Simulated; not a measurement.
```xyz
9
Lattice="0.000 5.493 5.493 5.493 0.000 5.493 5.493 5.493 0.000" Properties=species:S:1:pos:R:3 pbc="T T T" subject="Cs2SnBr6 (Fm-3m): band gap by G0W0 on HSE06" method="G0W0 on HSE06, plane waves, PAW (and 1 further level or step)" program="unnamed code" settings_of_one_run="cutoff 420 eV, 2×2×2 k-mesh, default PAW, empty bands 989, screening cutoff 120 eV, screening contour deformation, QP bands (v3, c3)" cost="2 runs, 85 s in all on 1 × NVIDIA H100 80GB HBM3 (shared by 6 runs) with 3 threads of AMD EPYC 7R13 (Zen 3), shared host (the runs of this entry)" notes="In doubt: masses and optical values from hybrid runs of this build are listed as unsure (in some of the runs), which bears on the screening that GW takes from such a start. The cell and positions are those that the Materials Project relaxed with its own functionals (PBE, PBE+U or r2SCAN), kept fixed. Limits: no spin-orbit coupling. The differences hold parts that these runs do not separate: finite bands, cutoffs and mesh, points of the zone that were not corrected, the start of G0W0, spin-orbit coupling missing from it, static nuclei, no electron-hole attraction, a cell that is not a measured one, and what each experiment reads as the gap. How much each gives is not known from the steps shown. Bethe-Salpeter run of this series on LDA levels, not shown as steps: 4×4×4 mesh, bands v17 to c7, scissors 1.903 eV, screening to 150 eV, broadening 0.15 eV: shifted direct gap on that mesh 3.141 eV, lowest singlet 2.520 eV, which is dark or weak, first state with over a fiftieth of the largest listed weight 2.990 eV, binding marked as set by the mesh (warnings: eigensolver not converged). Where that gap differs from the least direct gap of G0W0@HSE06 here (3.953 eV), the energies are not on the scale of the table; these values are not shown settled in mesh and window." hse06_gap_over_mesh_and_listed_points="2.508 eV, direct, at k = Γ" g0w0_hse06_gap_over_all_3_irreducible_mesh_points="3.953 eV, direct, at k = Γ" gw_settings="2×2×2 mesh, 989 empty bands, screening to 120 eV" known_limits="finite bands, screening cutoff and k mesh; no spin-orbit coupling in G0W0"
Cs    8.240    8.240    8.240
Cs    2.747    2.747    2.747
Sn    0.000    0.000    0.000
Br    5.493    5.493    2.630
Br    5.493    5.493    8.357
Br    2.630    5.493    5.493
Br    5.493    2.630    5.493
Br    8.357    5.493    5.493
Br    5.493    8.357    5.493
```

[Paths, hosts, dates, memory and timing lines, banners, echoed tables and standing remarks are left out of the program output.]

[Logs are printed without paths, hosts, clocks, repeated set-up lines and the standing remarks that a program may print on its own settings, such as how far it seeks lower states.]

[Runs of the session that timed out or met a known fault of the program may be left out.]

[Cells called generated may have been cut or substituted from an entry of the Crystallography Open Database or the Materials Project.]

[Hosts, paths, dates, database ids (printed as entryN), source tags and the programs' standing remarks are cut or masked in the printed files.]
